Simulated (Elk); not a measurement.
**CrCl3: which magnetic order is lowest**

A self-consistent run ends on one state, which hangs on the start. Several orders of CrCl3 are started in Elk and their energies compared.

Method: PBE; all-electron APW+lo, Dirac cores, scalar-relativistic bands, in Elk 11.2.3 (patched build).

## (1) The starting structure

Symmetry: R-3, No. 148, trigonal system. The conventional cell has a = 5.996 Å, b = 5.996 Å, c = 17.885 Å, α = 90.00°, β = 90.00°, γ = 120.00°. Cr has 6 Cl at 2.35 Å nearest. Cl has 2 Cr at 2.35 Å nearest. Farther neighbours and most contacts between anions are not listed.

The cell comes from a database of computed structures and need not be the stable phase.

## (2) Order 1, typed as ferro ++

Parallel moments need no larger cell; this start tests for a ferromagnetic state only.

The last three numbers of an atom's line are a seed field in its sphere. It points against the wanted moment and shrinks by the factor reducebf each loop.

The input, elk.in:

```
tasks
  0
  33
  73

xctype
  20

reducebf
  0.6

epsengy
  1e-05

maxscl
  100

rgkmax
  7.0

nempty
  12

swidth
  0.003

lmaxi
  3

spinpol
  .true.

sppath
  './'

avec
  5.66550291477 3.27097963298 11.26604901093
  -5.66550291477 3.27097963298 11.26604901093
  0.00000000000 -6.54195926596 11.26604901093

atoms
  2
  'Cr.in'
  2
  0.3334694100 0.3334694100 0.3334694100   0.000000 0.000000 -0.225000
  0.6665305900 0.6665305900 0.6665305900   0.000000 0.000000 -0.225000
  'Cl.in'
  6
  0.7189922000 0.0743753200 0.4306540800   0.000000 0.000000 0.000000
  0.9256246800 0.5693459200 0.2810078000   0.000000 0.000000 0.000000
  0.0743753200 0.4306540800 0.7189922000   0.000000 0.000000 0.000000
  0.5693459200 0.2810078000 0.9256246800   0.000000 0.000000 0.000000
  0.2810078000 0.9256246800 0.5693459200   0.000000 0.000000 0.000000
  0.4306540800 0.7189922000 0.0743753200   0.000000 0.000000 0.000000

ngridk
  4 4 4

plot3d
  0 0 0
  1 0 0
  0 1 0
  0 0 1
  35 35 35
```

Started as:

```sh
> OMP_NUM_THREADS=2 elk
```

Numbers of over 12 decimals in the logs are rounded to 6 here.

Log:

```text
┌─────────────────────────┐
│ Elk code version 11.2.3 │
└─────────────────────────┘

All units are atomic (Hartree, Bohr, etc.)

┌─────────────────────────────────────────────────┐
│ Ground-state run starting from atomic densities │
└─────────────────────────────────────────────────┘

Lattice vectors :
   5.665502915       3.270979633       11.26604901
  -5.665502915       3.270979633       11.26604901
   0.000000000      -6.541959266       11.26604901

Reciprocal lattice vectors :
  0.5545125827      0.3201479889      0.1859032479
 -0.5545125827      0.3201479889      0.1859032479
  0.7889288700E-17 -0.6402959778      0.1859032479

Unit cell volume      :    1252.677261
Brillouin zone volume :   0.1980160583

Muffin-tin inner radius fraction :   0.1000000000E-01

Nuclei treated as point charges

Species : 1 (Cr)
 parameters loaded from : Cr.in
 name : chromium
 nuclear charge    :   -24.00000000
 electronic charge :    24.00000000
 atomic mass :    94783.09202
 muffin-tin radius :    2.291611510
 number of radial points in muffin-tin :    993
 inner part over the whole radius :   0.9993740016E-02
 number on inner part of muffin-tin    :    699
 approximate nuclear radius :   0.6987106690E-04
 number of mesh points to nuclear radius :    329
 atomic positions (lattice), magnetic fields (Cartesian) :
  1 :   0.33346941  0.33346941  0.33346941    0.00000000  0.00000000 -0.22500000
  2 :  -0.33346941 -0.33346941 -0.33346941    0.00000000  0.00000000 -0.22500000

Species : 2 (Cl)
 parameters loaded from : Cl.in
 name : chlorine
 nuclear charge    :   -17.00000000
 electronic charge :    17.00000000
 atomic mass :    64626.86550
 muffin-tin radius :    2.100643884
 number of radial points in muffin-tin :    793
 inner part over the whole radius :   0.9938128158E-02
 number on inner part of muffin-tin    :    554
 approximate nuclear radius :   0.6305718926E-04
 number of mesh points to nuclear radius :    253
 atomic positions (lattice), magnetic fields (Cartesian) :
  1 :  -0.28100780  0.07437532  0.43065408    0.00000000  0.00000000  0.00000000
  2 :  -0.07437532 -0.43065408  0.28100780    0.00000000  0.00000000  0.00000000
  3 :   0.07437532  0.43065408 -0.28100780    0.00000000  0.00000000  0.00000000
  4 :  -0.43065408  0.28100780 -0.07437532    0.00000000  0.00000000  0.00000000
  5 :   0.28100780 -0.07437532 -0.43065408    0.00000000  0.00000000  0.00000000
  6 :   0.43065408 -0.28100780  0.07437532    0.00000000  0.00000000  0.00000000

Total number of atoms per unit cell :    8
Total muffin-tin volume :    333.7872930
 ratio of muffin-tin to unit cell volume :   0.2664591300

Spin treatment :
 spin-polarised
 global magnetic field (Cartesian) :    0.000000000       0.000000000       0.000000000
 collinear magnetisation in z-direction

Number of Bravais lattice symmetries :   12
Number of crystal symmetries         :    6
Crystal has inversion symmetry
Real symmetric eigensolver will be used

k-point grid :      4     4     4
k-point offset :    0.000000000       0.000000000       0.000000000
k-point set is reduced with full crystal symmetry group
Total number of k-points :       14

Muffin-tin radius times maximum |G+k| :    7.000000000
 using average radius
Maximum |G+k| for APW functions       :    3.258260239
Maximum (1/2)|G+k|²                   :    5.308129892
Maximum |G| for potential and density :    12.00000000
Constant for pseudocharge density :    7
 order of it for each species :   14  14
 order of it for pair densities of each species (exact exchange by exxq0 0: 14) :   11   9
Radial integration step length :    1

G-vector grid sizes :     50    50    50
Number of G-vectors :    36529

Maximum angular momentum used for
 APW functions            :    8
 outer part of muffin-tin :    6
 inner part of muffin-tin :    3

Total nuclear charge    :   -150.0000000
Total core charge       :    80.00000000
Total valence charge    :    70.00000000
Total excess charge     :    0.000000000
Total electronic charge :    150.0000000

Effective Wigner radius, rₛ :    1.258596274

Number of empty states         :     96
Total number of valence states :    264
Total number of core states    :     80

Third-order local-orbitals added for an l without core states : T
Total number of local-orbitals :     76

Exchange-correlation functional :     20     0     0
 Perdew-Burke-Ernzerhof, Phys. Rev. Lett. 77, 3865 (1996)
 gradient requirement :    1
 generalised gradient approximation (GGA)

Smearing type :    3
 Fermi-Dirac
Smearing width :   0.3000000000E-02
Effective electronic temperature (K) :    947.3250744

Mixing type :    3
 Broyden mixing, J. Phys. A: Math. Gen. 17, L317 (1984)

Kohn-Sham potential initialised from atomic data

┌──────────────────────────────┐
│ Self-consistent loop started │
└──────────────────────────────┘

┌─────────────────┐
│ Loop number : 1 │
└─────────────────┘

Energies :
 Fermi                       :     0.81195693165293E-01
 sum of occupied eigenvalues :     -2812.5190960124
 electron kinetic            :      4899.3514817044
 core electron kinetic       :      4595.6117433113
 Coulomb                     :     -9505.2666725989
 Coulomb potential           :     -7380.0716222936
 nuclear-nuclear             :     -633.33498166772
 electron-nuclear            :     -10378.729393627
 Hartree                     :      1506.7977026962
 Madelung                    :     -5815.2308614521
 xc potential                :     -331.58272102967
 xc effective B-field        :    -0.292554
 external B-field            :      0.000000
 exchange                    :     -259.72269308673
 correlation                 :     -6.134996
 electron entropic           :    -0.54928903333276E-03
 total energy                :     -4871.7734296279
 (external B-field energy excluded from total)

Density of states at Fermi energy :    10.90784039
 (states/Hartree/unit cell)

Estimated indirect band gap :   0.2064036036E-01
 from k-point 8 to k-point 3
Estimated direct band gap   :   0.2139449146E-01
 at k-point 3

Charges :
 core                        :    80.00000000
 valence                     :    70.00000000
 interstitial                :    13.40735260
 muffin-tins (core leakage)
  species : 1 (Cr)
   atom 1                    :    21.50801556     ( -0.2207883245E-06)
   atom 2                    :    21.50801556     ( -0.2207883245E-06)
  species : 2 (Cl)
   atom 1                    :    15.59610271     (  0.3180660152E-04)
   atom 2                    :    15.59610271     (  0.3180660152E-04)
   atom 3                    :    15.59610271     (  0.3180660152E-04)
   atom 4                    :    15.59610271     (  0.3180660152E-04)
[...]
external B-field            :      0.000000
 exchange                    :     -259.75754667001
 correlation                 :     -6.135520
 electron entropic           :    -0.44645345719779E-03
 total energy                :     -4877.2333189706
 (external B-field energy excluded from total)

Density of states at Fermi energy :    8.420915639
 (states/Hartree/unit cell)

Estimated indirect band gap :   0.2244667506E-01
 from k-point 8 to k-point 3
Estimated direct band gap   :   0.2323358245E-01
 at k-point 3

Charges :
 core                        :    80.00000000
 valence                     :    70.00000000
 interstitial                :    13.38968854
 muffin-tins (core leakage)
  species : 1 (Cr)
   atom 1                    :    21.53944811     ( -0.2207879390E-06)
   atom 2                    :    21.53944811     ( -0.2207879390E-06)
  species : 2 (Cl)
   atom 1                    :    15.58856921     (  0.3182318971E-04)
   atom 2                    :    15.58856921     (  0.3182318971E-04)
   atom 3                    :    15.58856921     (  0.3182318971E-04)
   atom 4                    :    15.58856921     (  0.3182318971E-04)
   atom 5                    :    15.58856921     (  0.3182318971E-04)
   atom 6                    :    15.58856921     (  0.3182318971E-04)
 total in muffin-tins        :    136.6103115
 total calculated charge     :    150.0008240
 total charge                :    150.0000000
 error                       :   0.8240431131E-03

Moments :
 interstitial                :   0.7839293510
 muffin-tins
  species : 1 (Cr)
   atom 1                    :    2.482046384
   atom 2                    :    2.482046384
  species : 2 (Cl)
   atom 1                    :   0.3785362275E-01
   atom 2                    :   0.3785362275E-01
   atom 3                    :   0.3785362275E-01
   atom 4                    :   0.3785362275E-01
   atom 5                    :   0.3785362275E-01
   atom 6                    :   0.3785362275E-01
 total in muffin-tins        :    5.191214504
 total moment                :    5.975143855

RMS change in Kohn-Sham potential (target) :    3.510567225     (  0.1000000000E-05)
Absolute change in total energy (target)   :    5.459889343     (  0.1000000000E-04)

[... loops 3 to 15 left out ...]

┌──────────────────┐
│ Loop number : 16 │
└──────────────────┘

Energies :
 Fermi                       :     0.90158354586619E-01
 sum of occupied eigenvalues :     -2801.3678293853
 electron kinetic            :      4909.2099524140
 core electron kinetic       :      4594.1229113846
 Coulomb                     :     -9513.4987512537
 Coulomb potential           :     -7365.1761271367
 nuclear-nuclear             :     -633.33498166772
 electron-nuclear            :     -10409.964171796
 Hartree                     :      1529.8004022098
 Madelung                    :     -5830.9106876853
 xc potential                :     -345.04719076378
 xc effective B-field        :    -0.354463
 external B-field            :      0.000000
 exchange                    :     -260.66209663393
 correlation                 :     -6.149435
 electron entropic           :    -0.15389208798111E-05
 total energy                :     -4871.1003323554
 (external B-field energy excluded from total)

Density of states at Fermi energy :   0.1348219747E-01
 (states/Hartree/unit cell)

Estimated indirect band gap :   0.6227269006E-01
 from k-point 3 to k-point 8
Estimated direct band gap   :   0.6377931596E-01
 at k-point 8

Charges :
 core                        :    80.00000000
 valence                     :    70.00000000
 interstitial                :    12.87576452
 muffin-tins (core leakage)
  species : 1 (Cr)
   atom 1                    :    22.37713683     ( -0.2207919430E-06)
   atom 2                    :    22.37713683     ( -0.2207919430E-06)
  species : 2 (Cl)
   atom 1                    :    15.39499363     (  0.3208784307E-04)
   atom 2                    :    15.39499363     (  0.3208784307E-04)
   atom 3                    :    15.39499363     (  0.3208784307E-04)
   atom 4                    :    15.39499363     (  0.3208784307E-04)
   atom 5                    :    15.39499363     (  0.3208784307E-04)
   atom 6                    :    15.39499363     (  0.3208784307E-04)
 total in muffin-tins        :    137.1242355
 total calculated charge     :    150.0013563
 total charge                :    150.0000000
 error                       :   0.1356325717E-02

Moments :
 interstitial                :   0.4590321710
 muffin-tins
  species : 1 (Cr)
   atom 1                    :    2.796204316
   atom 2                    :    2.796204316
  species : 2 (Cl)
   atom 1                    :  -0.8654887107E-02
   atom 2                    :  -0.8654887107E-02
   atom 3                    :  -0.8654887107E-02
   atom 4                    :  -0.8654887107E-02
   atom 5                    :  -0.8654887107E-02
   atom 6                    :  -0.8654887107E-02
 total in muffin-tins        :    5.540479309
 total moment                :    5.999511480

RMS change in Kohn-Sham potential (target) :   0.4780312201E-06 (  0.1000000000E-05)
Absolute change in total energy (target)   :   0.6597402717E-05 (  0.1000000000E-04)

Convergence targets achieved

┌──────────────────┐
│ Loop number : 17 │
└──────────────────┘

Energies :
 Fermi                       :     0.90158995027956E-01
 sum of occupied eigenvalues :     -2801.3678416024
 electron kinetic            :      4909.2099455287
 core electron kinetic       :      4594.1229070303
 Coulomb                     :     -9513.4987556129
 Coulomb potential           :     -7365.1761281770
 nuclear-nuclear             :     -633.33498166772
 electron-nuclear            :     -10409.964179121
 Hartree                     :      1529.8004051753
 Madelung                    :     -5830.9106915244
 xc potential                :     -345.04719719682
 xc effective B-field        :    -0.354460
 external B-field            :      0.000000
 exchange                    :     -260.66209498003
 correlation                 :     -6.149436
 electron entropic           :    -0.15388383707369E-05
 total energy                :     -4871.1003421343
 (external B-field energy excluded from total)

Density of states at Fermi energy :   0.1348137992E-01
 (states/Hartree/unit cell)

Estimated indirect band gap :   0.6227317509E-01
 from k-point 3 to k-point 8
Estimated direct band gap   :   0.6377974969E-01
 at k-point 8

Charges :
 core                        :    80.00000000
 valence                     :    70.00000000
 interstitial                :    12.87576570
 muffin-tins (core leakage)
  species : 1 (Cr)
   atom 1                    :    22.37713728     ( -0.2207924386E-06)
   atom 2                    :    22.37713728     ( -0.2207924386E-06)
  species : 2 (Cl)
   atom 1                    :    15.39499329     (  0.3208783973E-04)
   atom 2                    :    15.39499329     (  0.3208783973E-04)
   atom 3                    :    15.39499329     (  0.3208783973E-04)
   atom 4                    :    15.39499329     (  0.3208783973E-04)
   atom 5                    :    15.39499329     (  0.3208783973E-04)
   atom 6                    :    15.39499329     (  0.3208783973E-04)
 total in muffin-tins        :    137.1242343
 total calculated charge     :    150.0013563
 total charge                :    150.0000000
 error                       :   0.1356324333E-02

Moments :
 interstitial                :   0.4590360806
 muffin-tins
  species : 1 (Cr)
   atom 1                    :    2.796189999
   atom 2                    :    2.796189999
  species : 2 (Cl)
   atom 1                    :  -0.8650767048E-02
   atom 2                    :  -0.8650767048E-02
   atom 3                    :  -0.8650767048E-02
   atom 4                    :  -0.8650767048E-02
   atom 5                    :  -0.8650767048E-02
   atom 6                    :  -0.8650767048E-02
 total in muffin-tins        :    5.540475395
 total moment                :    5.999511476

┌──────────────────────────────┐
│ Self-consistent loop stopped │
└──────────────────────────────┘

Wrote STATE.OUT
```

Run time: 16 min. Hardware: 2 threads of Arm Neoverse N1, shared host; peak memory 0.39 GiB.

Spin moment in the muffin-tin sphere by atom:

| atom | spin moment in the muffin-tin sphere (μB) |
| --- | --- |
| Cr1 | 2.80 |
| Cr2 | 2.80 |
| Cl3 | -0.01 |
| Cl4 | -0.01 |
| Cl5 | -0.01 |
| Cl6 | -0.01 |
| Cl7 | -0.01 |
| Cl8 | -0.01 |

Numbers from this step:

- density of states at the Fermi level: 4.95e-4 states/eV/cell
- moment between the spheres: 0.4590 μB
- magnetization: 6.000 μB
- final state: ferromagnetic

After 17 cycles the largest moment stands at 2.80 μB.

[end of part 1 of 3]

[Logs and program files are shortened in this print: banners, set-up blocks, solver, clock and traceback lines can be left out without a mark of their own.]

[Logs are printed without paths, hosts, clocks, repeated set-up lines and the standing remarks that a program may print on its own settings, such as how far it seeks lower states.]

[Hosts, paths, dates, database ids (printed as entryN), source tags and the programs' standing remarks are cut or masked in the printed files.]

[Where a cell is said to come from a database of computed structures, the database is the Materials Project.]
